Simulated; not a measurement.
**BP (F-43m): V_B-C_P, q = +1**

How does the lattice of BP (F-43m) respond to V_B-C_P at charge +1, and which states lie at the filling edge? The model is a cell of 54 host atoms with 1 site emptied and C put on another atom's site.

Main program and level: unnamed code; plane-wave PAW DFT, r2SCAN; relaxation and single points of a defect supercell at fixed charge in a uniform background.

### 1. Set-up

The cell holds 53 atoms: 26 B, 26 P and 1 C. Cell: a = 9.623 Å, b = 9.623 Å, c = 9.623 Å, α = 60.0°, β = 60.0°, γ = 60.0°. It derives from BP (space group F-43m). Nearest the centre at fractional (0.625, 0.292, 0.625): C22 at 0.98 Å, P24 at 2.47 Å, P40 at 2.47 Å, P28 at 2.47 Å, B41 at 2.47 Å, B45 at 2.47 Å, B29 at 2.47 Å, B5 at 3.35 Å. The cell carries charge +1.

The host's dielectric constants go in as inputs: 9.31 for the electrons alone, 9.42 with the ions, computed on the host (DFPT, PBEsol, on the r2SCAN cell), and a cell off the functional's own equilibrium shifts the ionic part.

The cell's shortest repeat is 9.6 Å.

The total moment is held at 1 μB.

### 2. Relaxation, r2SCAN

Each atom starts 0.05 Å or so off its site in a random direction: a symmetric start keeps its symmetry, and would miss off-centre moves and Jahn–Teller distortions. Forces are taken on a 2×2×2 shifted mesh. The cell holds 1 electron fewer than the neutral one, with a uniform background that keeps it neutral on the whole. The electron count is odd, so at least one spin is unpaired; this run locks the moment at 1 μB.

qp1_M1.relax/input.yaml reads:

```yaml
crystal:
  lattice:
    - [0.0, 6.80455623, 6.80455623]
    - [6.80455623, 0.0, 6.80455623]
    - [6.80455623, 6.80455623, 0.0]
  atoms:
    - { symbol: B, position: [0.0, 0.0, 0.0] }
    - { symbol: P, position: [0.25, 0.25, 0.25] }
    - { symbol: B, position: [0.0, 0.0, 0.33333333] }
    - { symbol: P, position: [0.25, 0.25, 0.58333333] }
    - { symbol: B, position: [0.0, 0.0, 0.66666667] }
    - { symbol: P, position: [0.25, 0.25, 0.91666667] }
    - { symbol: B, position: [0.0, 0.33333333, 0.0] }
    - { symbol: P, position: [0.25, 0.58333333, 0.25] }
    - { symbol: B, position: [0.0, 0.33333333, 0.33333333] }
    - { symbol: P, position: [0.25, 0.58333333, 0.58333333] }
    - { symbol: B, position: [0.0, 0.33333333, 0.66666667] }
    - { symbol: P, position: [0.25, 0.58333333, 0.91666667] }
    - { symbol: B, position: [0.0, 0.66666667, 0.0] }
    - { symbol: P, position: [0.25, 0.91666667, 0.25] }
    - { symbol: B, position: [0.0, 0.66666667, 0.33333333] }
    - { symbol: P, position: [0.25, 0.91666667, 0.58333333] }
    - { symbol: B, position: [0.0, 0.66666667, 0.66666667] }
    - { symbol: P, position: [0.25, 0.91666667, 0.91666667] }
    - { symbol: B, position: [0.33333333, 0.0, 0.0] }
    - { symbol: P, position: [0.58333333, 0.25, 0.25] }
    - { symbol: B, position: [0.33333333, 0.0, 0.33333333] }
    - { symbol: C, position: [0.58333333, 0.25, 0.58333333] }
    - { symbol: B, position: [0.33333333, 0.0, 0.66666667] }
    - { symbol: P, position: [0.58333333, 0.25, 0.91666667] }
    - { symbol: B, position: [0.33333333, 0.33333333, 0.0] }
    - { symbol: P, position: [0.58333333, 0.58333333, 0.25] }
    - { symbol: B, position: [0.33333333, 0.33333333, 0.33333333] }
    - { symbol: P, position: [0.58333333, 0.58333333, 0.58333333] }
    - { symbol: B, position: [0.33333333, 0.33333333, 0.66666667] }
    - { symbol: P, position: [0.58333333, 0.58333333, 0.91666667] }
    - { symbol: B, position: [0.33333333, 0.66666667, 0.0] }
    - { symbol: P, position: [0.58333333, 0.91666667, 0.25] }
    - { symbol: B, position: [0.33333333, 0.66666667, 0.33333333] }
    - { symbol: P, position: [0.58333333, 0.91666667, 0.58333333] }
    - { symbol: B, position: [0.33333333, 0.66666667, 0.66666667] }
    - { symbol: P, position: [0.58333333, 0.91666667, 0.91666667] }
    - { symbol: B, position: [0.66666667, 0.0, 0.0] }
    - { symbol: P, position: [0.91666667, 0.25, 0.25] }
    - { symbol: B, position: [0.66666667, 0.0, 0.33333333] }
    - { symbol: P, position: [0.91666667, 0.25, 0.58333333] }
    - { symbol: B, position: [0.66666667, 0.0, 0.66666667] }
    - { symbol: P, position: [0.91666667, 0.25, 0.91666667] }
    - { symbol: B, position: [0.66666667, 0.33333333, 0.0] }
    - { symbol: P, position: [0.91666667, 0.58333333, 0.25] }
    - { symbol: B, position: [0.66666667, 0.33333333, 0.33333333] }
    - { symbol: P, position: [0.91666667, 0.58333333, 0.58333333] }
    - { symbol: P, position: [0.91666667, 0.58333333, 0.91666667] }
    - { symbol: B, position: [0.66666667, 0.66666667, 0.0] }
    - { symbol: P, position: [0.91666667, 0.91666667, 0.25] }
    - { symbol: B, position: [0.66666667, 0.66666667, 0.33333333] }
    - { symbol: P, position: [0.91666667, 0.91666667, 0.58333333] }
    - { symbol: B, position: [0.66666667, 0.66666667, 0.66666667] }
    - { symbol: P, position: [0.91666667, 0.91666667, 0.91666667] }
  host:
    repeats: [3, 3, 3]
    atoms:
      - { symbol: B, position: [0.0, 0.0, 0.0] }
      - { symbol: P, position: [0.75, 0.75, 0.75] }
total_charge: 1
basis:
  ecutwfc: 500
  xc_grid: 2
hamiltonian:
  xc: r2scan
  pseudopotentials: { kind: paw, paw: { folder: soft_1 } }
kpoints:
  mp_grid: { grid: [2, 2, 2], shift: [0.5, 0.5, 0.5] }
magnetization:
  spin_polarized: true
  initial_magnetization: 1
  spin_locking: { lock_magnetization: hard }
scf:
  occupations: { method: fixed }
  max_iter: 80
output:
  forces: true
  charged_corrections:
    epsilon: 9.31
    static_epsilon: 9.42
    defect_position: [0.625, 0.291667, 0.625]
relax:
  f_tol: 0.02
  max_steps: 80
  random_displacement: { amplitude: 0.05, seed: 8928 }
checkpoint:
  write: "../qp1_M1.relax.run"
  compress: false
  write_wavefunctions: true
  write_every: 100000
```

Started as:

```bash
dft run input.yaml --threads 4 --pin off --max-ram 7536MiB --backend cpu --events-out ev --progress --plain --runs-dir out
```

Numbers of over 12 decimals in the logs are rounded to 6 here.

What it wrote:

```text
[... repeated set-up lines and file paths are left out, and long positions are rounded to six places ...]
Warning: This run holds its total moment fixed (magnetization.spin_locking.lock_magnetization: hard) and mixes its density by anderson or broyden (scf.mixing.algorithm, typed or taken by auto). [...]
Engine: dft, aarch64-unknown-linux-gnu
Pseudopotentials: kind: paw
Pseudopotential: B, paw, valence charge 3, recommended cutoff 500 eV (meta_gga), soft_1/B.paw
Pseudopotential: P, paw, valence charge 5, recommended cutoff 500 eV (meta_gga), soft_1/P.paw
Pseudopotential: C, paw, valence charge 4, recommended cutoff 500 eV (meta_gga), soft_1/C.paw
Functional definition: r2SCAN
  parameter k0 = 0.174
  parameter k1 = 0.065
  parameter a1 = 4.9479
  exchange = r2scan_x(k0 = k0, k1 = k1, a1 = a1)
  correlation = r2scan_c
Crystal: 53 atoms, lattice volume = 630.129 Å³
Basis set: ecut = 500 eV, 16049 PW (Γ), exchange–correlation on 144×144×144 points (8 copies of the dense FFT grid, shifted against one another)
Bands: 159, of which v1, the nominal top of the filled ones, is band 106 counted from 1 (105 counted from 0)
Symmetry: 1 space group operations
k-points: 4 of 8 (time reversal used)
Non-local potential: B, projectors of the file, l = 0: 2, l = 1: 2, l = 2: 1
Non-local potential: P, projectors of the file, l = 0: 2, l = 1: 2, l = 2: 1
Non-local potential: C, projectors of the file, l = 0: 2, l = 1: 2, l = 2: 1
PAW form: soft (Blöchl's): semilocal exchange-correlation on the pseudo side does not see the compensation charge
PAW frozen core: B, regenerated for the run's functional (the file was generated under x = pbe(κ = 0.804, μ = 0.219515), c = pbe(β = 0.066725))
PAW frozen core: P, regenerated for the run's functional (the file was generated under x = pbe(κ = 0.804, μ = 0.219515), c = pbe(β = 0.066725))
PAW frozen core: C, regenerated for the run's functional (the file was generated under x = pbe(κ = 0.804, μ = 0.219515), c = pbe(β = 0.066725))
PAW one-centre angular grid: B, 302 points (default); XC on 223 of its mesh's 2233 points in the sphere
PAW one-centre angular grid: P, 302 points (default); XC on 160 Gauss nodes
PAW one-centre angular grid: C, 302 points (default); XC on 219 of its mesh's 2255 points in the sphere
Initial density: superposition of atomic densities (chi_scale 0.1, normalization cell, long waves kept (reshape's long-wave potential 0.13 eV rms))
Starting moments: Σ|m| = 1 μB on 53 of 53 sites
Initial wavefunctions: pseudopotential atomic-orbital guess
Functional: x = r2scan, c = r2scan; τ floored in thin density (d = 2e-4 eV/Å³)
SCF iter   1: F=—  HF=-24096.549610 eV  |F-HF|=—  |Δ(HF+E_count)|=         —  Δρ=4.29e-2 (↑4.16e-2 ↓4.29e-2)  dr2=5.27e1  dr2_τ=1.34e0  dr2_m=3.91e-2  M=1.000 μB ∫|m|=1.002 μB  β_m=1.20  ethr=3.10e-3  ⟨swp⟩=5.8  Hψ=4958  notcnv=0  defer=390
preconditioner: auto → Resta (q_TF=auto, 2.274 Å⁻¹)  ε∞=4.5  [insulator: Δε(μ)=0.013 eV  Ē_g=11.516 eV  n_scr=136 (ndim 8)  ℏωp=21.5 eV  f_vac=0.000  ε∞_Penn≈4.5]
spin=Collinear: Resta preconditioning applied to the charge; magnetization (m = ρ↑ − ρ↓) channel mixes plain (no charge-response kernel on spin).
SCF iter   2: F=—  HF=-24089.419218 eV  |F-HF|=—  |Δ(HF+E_count)|=    7.13e0  Δρ=2.89e-2 (↑2.87e-2 ↓2.89e-2)  dr2=2.23e1  dr2_τ=4.73e-2  dr2_m=3.62e-3  M=1.000 μB ∫|m|=1.087 μB  β_m=1.20  ethr=3.10e-3  ⟨swp⟩=2.8  Hψ=1995  notcnv=0  defer=408  κ⁻¹=1.0e0(r=1)
SCF iter   3: F=—  HF=-24086.319532 eV  |F-HF|=—  |Δ(HF+E_count)|=    3.10e0  Δρ=1.07e-2 (↑1.07e-2 ↓1.07e-2)  dr2=2.98e0  dr2_τ=1.08e-2  dr2_m=2.20e-3  M=1.000 μB ∫|m|=1.254 μB  β_m=1.20  ethr=3.10e-3  ⟨swp⟩=3.0  Hψ=1989  notcnv=0  defer=411  κ⁻¹=5.7e-2(r=2)
SCF iter   4: F=—  HF=-24086.180562 eV  |F-HF|=—  |Δ(HF+E_count)|=   1.39e-1  Δρ=6.34e-3 (↑6.29e-3 ↓6.34e-3)  dr2=1.09e0  dr2_τ=3.78e-3  dr2_m=3.32e-4  M=1.000 μB ∫|m|=1.238 μB  β_m=1.20  ethr=1.41e-3  ⟨swp⟩=2.0  Hψ=1018  notcnv=0  defer=411  κ⁻¹=1.8e-2(r=3)
SCF iter   5: F=—  HF=-24086.162334 eV  |F-HF|=—  |Δ(HF+E_count)|=   1.82e-2  Δρ=1.88e-3 (↑1.88e-3 ↓1.87e-3)  dr2=1.20e-1  dr2_τ=4.59e-4  dr2_m=3.12e-4  M=1.000 μB ∫|m|=1.184 μB  β_m=1.20  ethr=5.14e-4  ⟨swp⟩=3.5  Hψ=1718  notcnv=0  defer=412  κ⁻¹=9.3e-4(r=4)
SCF iter   6: F=—  HF=-24086.165084 eV  |F-HF|=—  |Δ(HF+E_count)|=   2.75e-3  Δρ=1.04e-3 (↑1.03e-3 ↓1.04e-3)  dr2=2.88e-2  dr2_τ=1.19e-4  dr2_m=7.16e-5  M=1.000 μB ∫|m|=1.186 μB  β_m=1.20  ethr=5.68e-5  ⟨swp⟩=2.5  Hψ=1475  notcnv=0  defer=412  κ⁻¹=4.7e-4(r=5)
SCF iter   7: F=—  HF=-24086.168875 eV  |F-HF|=—  |Δ(HF+E_count)|=   3.79e-3  Δρ=4.59e-4 (↑4.59e-4 ↓4.55e-4)  dr2=2.86e-3  dr2_τ=7.88e-5  dr2_m=8.01e-6  M=1.000 μB ∫|m|=1.180 μB  β_m=1.20  ethr=1.36e-5  ⟨swp⟩=2.9  Hψ=1874  notcnv=0  defer=412  κ⁻¹=3.7e-5(r=6)
SCF iter   8: F=—  HF=-24086.169960 eV  |F-HF|=—  |Δ(HF+E_count)|=   1.09e-3  Δρ=2.04e-4 (↑1.99e-4 ↓2.04e-4)  dr2=6.51e-4  dr2_τ=1.13e-5  dr2_m=5.12e-6  M=1.000 μB ∫|m|=1.184 μB  β_m=1.20  ethr=1.35e-6  ⟨swp⟩=2.2  Hψ=1826  notcnv=0  defer=412  κ⁻¹=1.1e-5(r=7)
SCF iter   9: F=—  HF=-24086.170314 eV  |F-HF|=—  |Δ(HF+E_count)|=   3.55e-4  Δρ=5.27e-5 (↑5.27e-5 ↓5.12e-5)  dr2=7.40e-5  dr2_τ=4.31e-7  dr2_m=1.52e-6  M=1.000 μB ∫|m|=1.182 μB  β_m=1.20  ethr=3.08e-7  ⟨swp⟩=2.5  Hψ=1631  notcnv=0  defer=412  κ⁻¹=1.7e-6(r=8)
SCF iter  10: F=—  HF=-24086.170335 eV  |F-HF|=—  |Δ(HF+E_count)|=   2.07e-5  Δρ=1.93e-5 (↑1.80e-5 ↓1.93e-5)  dr2=6.56e-6  dr2_τ=1.19e-7  dr2_m=2.27e-7  M=1.000 μB ∫|m|=1.180 μB  β_m=1.20  ethr=4.74e-9  ⟨swp⟩=3.2  Hψ=4176  notcnv=0  κ⁻¹=4.6e-7(r=8)
SCF iter  11: F=-24086.170335 eV  HF=-24086.170336 eV  |F-HF|=4.77e-7  |Δ(HF+E_count)|=   5.49e-7  Δρ=1.04e-5 (↑8.80e-6 ↓1.04e-5)  dr2=1.87e-6  dr2_τ=3.54e-8  dr2_m=3.34e-8  M=1.000 μB ∫|m|=1.180 μB  ethr=3.11e-9  ⟨swp⟩=4.0  Hψ=3275  notcnv=0
SCF 1 converged in 11 iterations: F = -24086.170335 eV  dr2 = 1.87e-6
  greatest PAW one-centre occupation: 0.787 electrons in one spin orbital (limit 2), on the P atom at site 39 (counted from 0), in its partial waves of l = 0
relax step   1: F+E_penalty+E_count = -24086.17033523 eV  Δ(F+E_penalty+E_count) = +0.000e0 eV  max|allowed force component| = 2.562e0 eV/Å  Δτ_max = 0.0000 Å  (11 SCF iters, dr2 threshold 1.00e-5 eV, accepted)
[... the SCF cycles and remarks between the steps are left out from here to the last step ...]
relax step   2: F+E_penalty+E_count = -24088.23434391 eV  Δ(F+E_penalty+E_count) = -2.064e0 eV  max|allowed force component| = 1.655e0 eV/Å  Δτ_max = 0.1949 Å  (9 SCF iters, dr2 threshold 1.00e-4 eV, accepted)
relax step   3: F+E_penalty+E_count = -24089.44455112 eV  Δ(F+E_penalty+E_count) = -1.210e0 eV  max|allowed force component| = 6.027e-1 eV/Å  Δτ_max = 0.1369 Å  (9 SCF iters, dr2 threshold 1.00e-4 eV, accepted)
relax step   4: F+E_penalty+E_count = -24089.53585249 eV  Δ(F+E_penalty+E_count) = -9.130e-2 eV  max|allowed force component| = 2.564e-1 eV/Å  Δτ_max = 0.0963 Å  (8 SCF iters, dr2 threshold 4.82e-5 eV, accepted)
relax step   5: F+E_penalty+E_count = -24089.54669177 eV  Δ(F+E_penalty+E_count) = -1.084e-2 eV  max|allowed force component| = 1.535e-2 eV/Å  Δτ_max = 0.0285 Å  (8 SCF iters, dr2 threshold 8.72e-6 eV, accepted)
iter 1 solved again at ethr=3.91e-11 eV; its pass at ethr=3.10e-3 eV (dr2=8.24e-8 eV) is discarded
SCF iter   1: F=—  HF=-24089.546692 eV  |F-HF|=—  |Δ(HF+E_count)|=         —  Δρ=2.22e-6 (↑2.03e-6 ↓2.22e-6)  dr2=8.24e-8  dr2_τ=9.98e-10  dr2_m=6.82e-9  M=1.000 μB ∫|m|=1.154 μB  β_m=1.20  ethr=3.91e-11  ⟨swp⟩=1.0  Hψ=3008  notcnv=0  defer=412
SCF iter   2: F=—  HF=-24089.546692 eV  |F-HF|=—  |Δ(HF+E_count)|=   5.89e-8  Δρ=1.54e-6 (↑1.43e-6 ↓1.54e-6)  dr2=4.27e-8  dr2_τ=4.64e-10  dr2_m=1.83e-9  M=1.000 μB ∫|m|=1.154 μB  β_m=1.20  ethr=3.91e-11  ⟨swp⟩=2.0  Hψ=3614  notcnv=0  κ⁻¹=1.0e0(r=1)
SCF iter   3: F=—  HF=-24089.546692 eV  |F-HF|=—  |Δ(HF+E_count)|=   4.05e-8  Δρ=5.47e-7 (↑5.47e-7 ↓5.27e-7)  dr2=6.07e-9  dr2_τ=6.04e-11  dr2_m=2.23e-10  M=1.000 μB ∫|m|=1.154 μB  β_m=1.20  ethr=2.03e-11  ⟨swp⟩=4.5  Hψ=3542  notcnv=0  κ⁻¹=2.5e-2(r=2)
SCF iter   4: F=-24089.546692 eV  HF=-24089.546692 eV  |F-HF|=1.40e-9  |Δ(HF+E_count)|=   4.73e-9  Δρ=3.11e-7 (↑3.11e-7 ↓2.78e-7)  dr2=1.93e-9  dr2_τ=1.94e-11  dr2_m=1.20e-10  M=1.000 μB ∫|m|=1.154 μB  ethr=2.88e-12  ⟨swp⟩=2.1  Hψ=2169  notcnv=0
SCF 6 converged in 4 iterations: F = -24089.546692 eV  dr2 = 1.93e-9
relax step   6: F+E_penalty+E_count = -24089.54669181 eV  Δ(F+E_penalty+E_count) = -4.690e-8 eV  max|allowed force component| = 1.537e-2 eV/Å  Δτ_max = 0.0000 Å  (4 SCF iters, accepted)
NSCF: frozen V_eff on 4 k-points
the band table was solved once a step of the walk had ended and its energy, with any forces and stress, was formed, with the checks that follow a solve (8119 applications of the Hamiltonian). They found nothing against the state; [...]
iter 1 solved again at ethr=1.00e-12 eV; its pass at ethr=3.10e-3 eV (dr2=1.92e-9 eV) is discarded
SCF iter   1: F=—  HF=-24089.546692 eV  |F-HF|=—  |Δ(HF+E_count)|=         —  Δρ=3.11e-7 (↑3.11e-7 ↓2.77e-7)  dr2=1.92e-9  dr2_τ=1.92e-11  dr2_m=1.18e-10  M=1.000 μB ∫|m|=1.154 μB  β_m=1.20  ethr=1.00e-12  ⟨swp⟩=2.6  Hψ=4377  notcnv=0
SCF iter   2: F=-24089.546692 eV  HF=-24089.546692 eV  |F-HF|=8.00e-10  |Δ(HF+E_count)|=   1.03e-9  Δρ=2.19e-7 (↑2.19e-7 ↓2.05e-7)  dr2=1.15e-9  dr2_τ=7.58e-12  dr2_m=2.43e-11  M=1.000 μB ∫|m|=1.154 μB  ethr=1.00e-12  ⟨swp⟩=2.1  Hψ=2144  notcnv=0
SCF 7 converged in 2 iterations: F = -24089.546692 eV  dr2 = 1.15e-9
NSCF: frozen V_eff on 4 k-points
the band table was solved once a step of the walk had ended and its energy, with any forces and stress, was formed, with the checks that follow a solve (4878 applications of the Hamiltonian). They found nothing against the state; [...]
SCF converged after 2 iterations
Stability not checked: this state was not tested for a lower state beside it, because the mixer in use, unlike msr1, does not test its closes by its own steps (another_mixer; see scf.mixing.algorithm and scf.lower_state_search)
Magnetization: 1.0000 μB (106.0000 up, 105.0000 down)
Absolute magnetization: 1.1574 μB (∫|ρ↑−ρ↓|, with the PAW one-centre terms)
Spin contamination: 0.0264 ħ² per cell (⟨S²⟩ above its minimum at these occupations)
Per-site moments (μB) at R_I (Å): [(0.00134799, 0.808646), (0.00815699, 0.805172), (0.00126284, 0.804452), [... 50 left out ...]
Free energy (F): -24089.546692 eV
Harris-Foulkes:  -24089.546692 eV  (|F-HF|=8.00e-10)
Internal energy: -24089.546692 eV  (E = F + TS)
E sigma→0 (E₀):  -24089.546692 eV
Fermi energy:    8.775465 (↑ 9.155501, ↓ 8.342259) eV
--- Per-component energies (eV) ---
  E_band       = 428.166518
  E_kinetic    = 3178.968722
  E_local      = -1837.502476  (includes V_loc(G=0)·N_el)
  E_nonlocal   = 1031.742818
  E_hartree    = 531.443305
  E_xc         = -2663.365325
  E_vxc        = -2866.896781  (∫ρ·V_xc dr)
  E_paw        = -16885.964620  (= ΣΔE_a)
  E_vpaw       = -271.968492  (= ΣTr[D̂ρ^β])
  E_aug_tail   = 0.000007  (compensation charges beyond the density's cutoff)
  E_vtau       = 130.936075  (kinetic-family band-sum trace: ∫τ·v_τ [+ j·A + Jᵃ·Aᵃ] dr)
  E_ewald      = -7442.002953
  E_core_change = -2.866170  (= ΣΔE_core)
  E_smearing   = -0.000000  (= −TS)
  E_closure    = -0.000000  (closes the sum)
  E_deformation_potential = 15.838971  (in the stress; not in F)
  Σ components = -24089.546692   (vs F -24089.546692, Δ=0.00e0)
--- Forces (eV/Å), atoms counted from 1 ---
  atom   1  B     -0.00474803    -0.00141593    -0.00195231
  atom   2  P      0.00357049     0.00637517     0.00143321
  [... 2 atoms left out ...]
  atom   5  B      0.00667139    -0.00372719     0.00570377
  [... 16 atoms left out ...]
  atom  22  C     -0.00996487    -0.01318575    -0.01215592
  [... 1 atom left out ...]
  atom  24  P     -0.00834273    -0.01078793     0.00815868
  [... 3 atoms left out ...]
  atom  28  P     -0.00421603    -0.00182718    -0.00598683
  atom  29  B      0.01310288    -0.00012732    -0.00036069
  [... 7 atoms left out ...]
  atom  37  B     -0.00000073    -0.00205808     0.00164160
  [... 2 atoms left out ...]
  atom  40  P     -0.00421677    -0.00522401    -0.00658793
  atom  41  B      0.00355239     0.00792190     0.00287955
  [... 3 atoms left out ...]
  atom  45  B     -0.00072589    -0.00248921     0.00664211
  [... 5 atoms left out ...]
  atom  51  P     -0.00403776     0.00487957    -0.01539284
  [... 2 atoms left out ...]
  max |Σ_I F_I| component: 1.61e-3 eV/Å
--- Charged-cell corrections in eV (Makov–Payne, q = +1.000 e, ε = 9.420) ---
  F (periodic)     = -24089.546692  (uncorrected; the corrections below are reported, never added to it)
  E_corr1          = +0.257494  (monopole, q²α_M/2εL)
  F Makov-Payne    = -24089.289198  (F + E_corr1; no measured alignment; for a localised charge, not one spread in a band: unchecked)
  no potential alignment in this run, which stands beside a crystal: run the host's input off dft write-host-input, and read the two finished runs by dft place-levels (neither reads a slab, a wire or a sheet, whose cell leaves a vacuum)
--- Band table (eV; the first three rows and the last of 8) ---
  k-point 0 ↑: bands = ["-7.2186", "-6.1962", "-5.5859", "-5.5465", [... 151 left out ...] "14.8677", "15.2259", "15.3483", "15.3485"]
  k-point 1 ↑: bands = ["-6.8854", "-6.5460", "-6.1598", "-5.8630", [... 151 left out ...] "15.2619", "15.2806", "15.3064", "15.3287"]
  [... further k-points left out ...]
--- Relaxed structure (6 steps of the walk, 6 accepted, 0 SCFs on fresh bases) ---
  F+E_penalty+E_count = -24089.54669181 eV   max|allowed force component| = 1.537e-2 eV/Å
  atoms:
    - { symbol: B, position: [0.000911, 0.000275, -3.4252957189965984e-5] }
    - { symbol: P, position: [0.251124, 0.248546, 0.250204] }
    [... 2 atoms left out ...]
    - { symbol: B, position: [-0.003316, 0.001405, 0.667634] }
    [... 16 atoms left out ...]
    - { symbol: C, position: [0.565183, 0.230718, 0.564195] }
    [... 1 atom left out ...]
    - { symbol: P, position: [0.582589, 0.248178, 0.928162] }
    [... 3 atoms left out ...]
    - { symbol: P, position: [0.582736, 0.594401, 0.581691] }
    - { symbol: B, position: [0.362491, 0.320967, 0.654444] }
    [... 7 atoms left out ...]
    - { symbol: B, position: [0.668585, 0.001361, -0.004191] }
    [... 2 atoms left out ...]
    - { symbol: P, position: [0.928779, 0.248374, 0.581718] }
    - { symbol: B, position: [0.655407, 0.028026, 0.654442] }
    [... 3 atoms left out ...]
    - { symbol: B, position: [0.655447, 0.320978, 0.361535] }
    [... 5 atoms left out ...]
    - { symbol: P, position: [0.912497, 0.922289, 0.581295] }
    [... 2 atoms left out ...]
```

Wall time 6.3 min (4 threads of Arm Neoverse V2, shared host); peak memory 3.5 GiB; 22 min of CPU time.

The steps of the relaxation:

```
step  energy less that of the first step (eV)  largest force component (eV/Å)
   1                                   0.0000                          2.5622
   2                                  -2.0640                          1.6545
   3                                  -3.2742                          0.6027
   4                                  -3.3655                          0.2564
   5                                  -3.3764                          0.0154
   6                                  -3.3764                          0.0154
```

The atoms that moved most (Å, from the sites as typed, ahead of the random displacement, the mean shift of all atoms taken out):

```
atom      dx      dy      dz  length
 C22  -0.258  -0.257  -0.258   0.446
 B29  -0.164   0.112   0.111   0.227
 B45   0.111   0.112  -0.163   0.227
 B41   0.111  -0.163   0.111   0.227
 P24   0.069   0.069  -0.020   0.100
 P40  -0.019   0.068   0.068   0.098
 P28   0.068  -0.019   0.068   0.098
 P51   0.028  -0.046   0.007   0.054
```

The largest force component ends at 0.0154 eV/Å, within the tolerance of 0.02 eV/Å. The energy fell by 3.38 eV, counted from the randomly displaced start.

The atoms nearest to the centre after the run:

```
atom  distance (Å)
 C22         1.427
 B29         2.279
 B45         2.284
 B41         2.286
 P28         2.568
 P24         2.571
 P40         2.575
 P10         3.301
  P6         3.302
 P26         3.306
 P36         3.307
 P38         3.311
 P51         3.311
 B35         3.321
 B25         3.322
 B50         3.326
```

(Part 1 of 2 ends here.)

[Logs are printed without paths, hosts, clocks, repeated set-up lines and the standing remarks that a program may print on its own settings, such as how far it seeks lower states.]

[Hosts, paths, dates, database ids (printed as entryN), source tags and the programs' standing remarks are cut or masked in the printed files.]

[A defect's name tells the site on which it was built; relaxed atoms can leave that site.]

[For some hosts the program warned that the k-mesh of the response run may be too coarse for force constants and the static dielectric constant; such warnings are not shown here.]
